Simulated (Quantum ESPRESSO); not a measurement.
# O K edges of AlWO4, Ca3GeO and SrMoO3

What does the O K edge say about the empty states of the neighbours?

Each spectrum comes from a core-hole supercell calculation (Quantum ESPRESSO XSpectra, LDA, excited-electron core hole (neutral cell), supercells with 5.4 to 6.7 Å between holes, Lorentzian half width 0.4 eV up to 4 eV, rising linearly to 1.75 eV at 25 eV (folded afterwards from narrower runs), without spin-orbit coupling). Logs are left out.

## Step 1: The absorbers

| crystal | absorber's surroundings | own zero (eV) | rising edge (eV) | first and strongest maxima up to 24 eV above its own zero, eV (height) |
| --- | --- | --- | --- | --- |
| AlWO4 (Cmmm) | 1 Al at 1.89 Å and 2 W at 2.01 Å (distorted trigonal planar, site symmetry m2m) | 525.8 | 525.8 | 0.4 eV (0.83), 4.3 eV (2.17), 9.0 eV (1.83) and 11.0 eV (1.81) |
| Ca3GeO (Pm-3m) | 6 Ca at 2.36 Å (octahedral, site symmetry m-3m) | 526.3 | 526.2 | 0.8 eV (1.69), 4.0 eV (2.58), 6.8 eV (1.11) and 13.9 eV (0.90) |
| SrMoO3 (Pm-3m) | 2 Mo at 2.04 Å (linear, site symmetry 4/mmm) | 525.7 | 525.6 | 0.3 eV (0.98), 3.6 eV (2.29), 10.3 eV (1.26) and 16.8 eV (0.87) |

The rising edge is the photon energy at which the scaled intensity first reaches 0.6 (total-energy differences, less 8.8 eV, the free-atom term for the hole's spin); it carries a common error. In the free atom LDA prices this hole about 4 eV below PBE, which is itself good to a few eV.

## Step 2: The spectra

Energy from 525.7 eV, the lowest zero; each curve has a mean of 1 over its first 20 eV:

```csv
E (eV),AlWO4,Ca3GeO,SrMoO3
-2.00,0.08,0.08,0.09
-1.25,0.12,0.11,0.15
-0.50,0.25,0.19,0.36
0.25,0.78,0.48,0.96
1.00,0.66,1.43,0.75
1.75,0.57,1.60,0.75
2.50,0.53,1.37,1.32
3.25,0.57,1.10,2.14
4.00,1.76,1.83,2.19
4.75,1.41,2.50,1.84
5.50,1.07,1.87,1.22
6.25,1.12,0.98,0.79
7.00,1.28,0.98,0.73
7.75,1.41,1.03,0.89
8.50,1.69,0.63,1.02
9.25,1.80,0.47,1.12
10.00,1.66,0.50,1.24
10.75,1.79,0.57,1.19
11.50,1.64,0.63,0.97
12.25,1.17,0.70,0.75
13.00,0.86,0.76,0.60
13.75,0.73,0.86,0.56
14.50,0.63,0.90,0.61
15.25,0.56,0.87,0.73
16.00,0.50,0.82,0.82
16.75,0.49,0.76,0.87
17.50,0.50,0.74,0.83
18.25,0.53,0.74,0.75
19.00,0.55,0.74,0.65
19.75,0.55,0.77,0.57
20.50,0.54,0.85,0.52
21.25,0.53,0.90,0.49
22.00,0.52,0.88,0.48
22.75,0.50,0.85,0.50
23.50,0.49,0.84,0.54
24.25,0.48,0.82,0.59
25.00,0.50,0.77,0.64
25.75,0.52,0.72,0.70
26.50,0.54,0.70,0.76
27.25,0.57,0.70,0.81
28.00,0.60,0.69,0.86
28.75,0.67,0.68,0.89
29.50,0.75,0.66,0.92
30.25,0.84,0.65,0.93
31.00,0.91,0.65,0.90
31.75,0.94,0.63,0.84
```

## Step 3: Reading

After the best relative shift (up to 4 eV allowed) the most alike pair, SrMoO3 (Pm-3m) and Ca3GeO (Pm-3m), differs by 36 % r.m.s., the least alike, Ca3GeO (Pm-3m) and AlWO4 (Cmmm), by 46 %. Between 0 and 20 eV on the axis shown, these two part most near 9.0 eV, where AlWO4 (Cmmm) is higher by 1.3. The rising edges span 0.6 eV, lowest for SrMoO3 (Pm-3m). For AlWO4 (Cmmm): a K edge sees empty p states; the first features are O p mixed into the empty d states of the W neighbours, and the broad ones above probably into the cations' higher empty bands. For Ca3GeO (Pm-3m): a K edge sees empty p states on the absorber. For SrMoO3 (Pm-3m): a K edge sees empty p states; the first features are O p mixed into the empty d states of the Mo neighbours, and the broad ones above probably into the cations' higher empty bands.

 Lifetime broadening is put in by hand, and intensities beyond about 20 eV depend on it. An odd electron count makes a spin-paired run metallic (right for a metal, not for a magnetic or distorted insulator) in AlWO4 (Cmmm). No gap over 0.35 eV is found on the unit cell's mesh (right for a metal, a fault of the functional for a small-gap or correlated insulator) in AlWO4 (Cmmm), Ca3GeO (Pm-3m) and SrMoO3 (Pm-3m). Some cells keep the holes under 6.5 Å apart, so shapes are probably not fully converged. AlWO4 (Cmmm) has several inequivalent sites of the absorber; only the listed one is shown, while a measurement adds them all. The structures are entries of the Crystallography Open Database and the Materials Project (computed), used as given.

Wall times in the study that this comes from, which may hold more runs than are used here (LDA), on shared hosts:

| program | run | formula | atoms | k-mesh | cutoff | core hole | hardware | runs | wall time |
| --- | --- | --- | --- | --- | --- | --- | --- | --- | --- |
| Quantum ESPRESSO's pw.x | SCF | SrMoO3 | 5 | 7×7×7 | 50 Ry | – | 4 MPI ranks of Arm Neoverse V2 | 1 | 21 s |
| Quantum ESPRESSO's pw.x | SCF | SrMoO3 | 10 | 6×6×6 | 50 Ry | various | 4 MPI ranks of Arm Neoverse V2 | 3 | 55 to 89 s each |
| Quantum ESPRESSO's ld1.x | pseudopotential | SrMoO3 | 10 | – | – | XCH | 1 thread of Arm Neoverse V2 | 1 | 0.62 s |
| Quantum ESPRESSO's xspectra.x | absorption spectrum | SrMoO3 | 10 | 7×7×7 | 50 Ry | XCH | 4 MPI ranks of Arm Neoverse V2 | 1 | 6.5 min |
| Quantum ESPRESSO's pw.x | SCF | Ca3GeO | 5 | 6×6×6 | 50 Ry | – | 4 MPI ranks of Arm Neoverse V1 | 1 | 22 s |
| Quantum ESPRESSO's pw.x | SCF | Ca3GeO | 10 | 5×5×5 | 50 Ry | various | 4 MPI ranks of Arm Neoverse V1 | 3 | 59 to 60 s each |
| Quantum ESPRESSO's ld1.x | pseudopotential | Ca3GeO | 10 | – | – | XCH | 1 thread of Arm Neoverse V1 | 1 | 0.65 s |
| Quantum ESPRESSO's xspectra.x | absorption spectrum | Ca3GeO | 10 | 6×6×6 | 50 Ry | XCH | 4 MPI ranks of Arm Neoverse V1 | 1 | 3.4 min |
| Quantum ESPRESSO's pw.x | SCF | AlWO4 | 6 | 6×6×9 | 50 Ry | – | 4 MPI ranks of Arm Neoverse V1 | 1 | 25 s |
| Quantum ESPRESSO's pw.x | SCF | AlWO4 | 12 | 6×6×6 | 50 Ry | various | 4 MPI ranks of Arm Neoverse V1 | 3 | 96 s to 1.7 min each |
| Quantum ESPRESSO's ld1.x | pseudopotential | AlWO4 | 12 | – | – | XCH | 1 thread of Arm Neoverse V1 | 1 | 0.6 s |
| Quantum ESPRESSO's xspectra.x | absorption spectrum | AlWO4 | 12 | 7×7×7 | 50 Ry | XCH | 4 MPI ranks of Arm Neoverse V1 | 1 | 9 min |

Each time is that of one step. Some steps read the files of earlier runs, which need not all be listed here.

[Logs are printed without paths, hosts, clocks, repeated set-up lines and the standing remarks that a program may print on its own settings, such as how far it seeks lower states.]

[Hosts, paths, dates, database ids (printed as entryN), source tags and the programs' standing remarks are cut or masked in the printed files.]

[This study's Quantum ESPRESSO runs used version 7.5.]
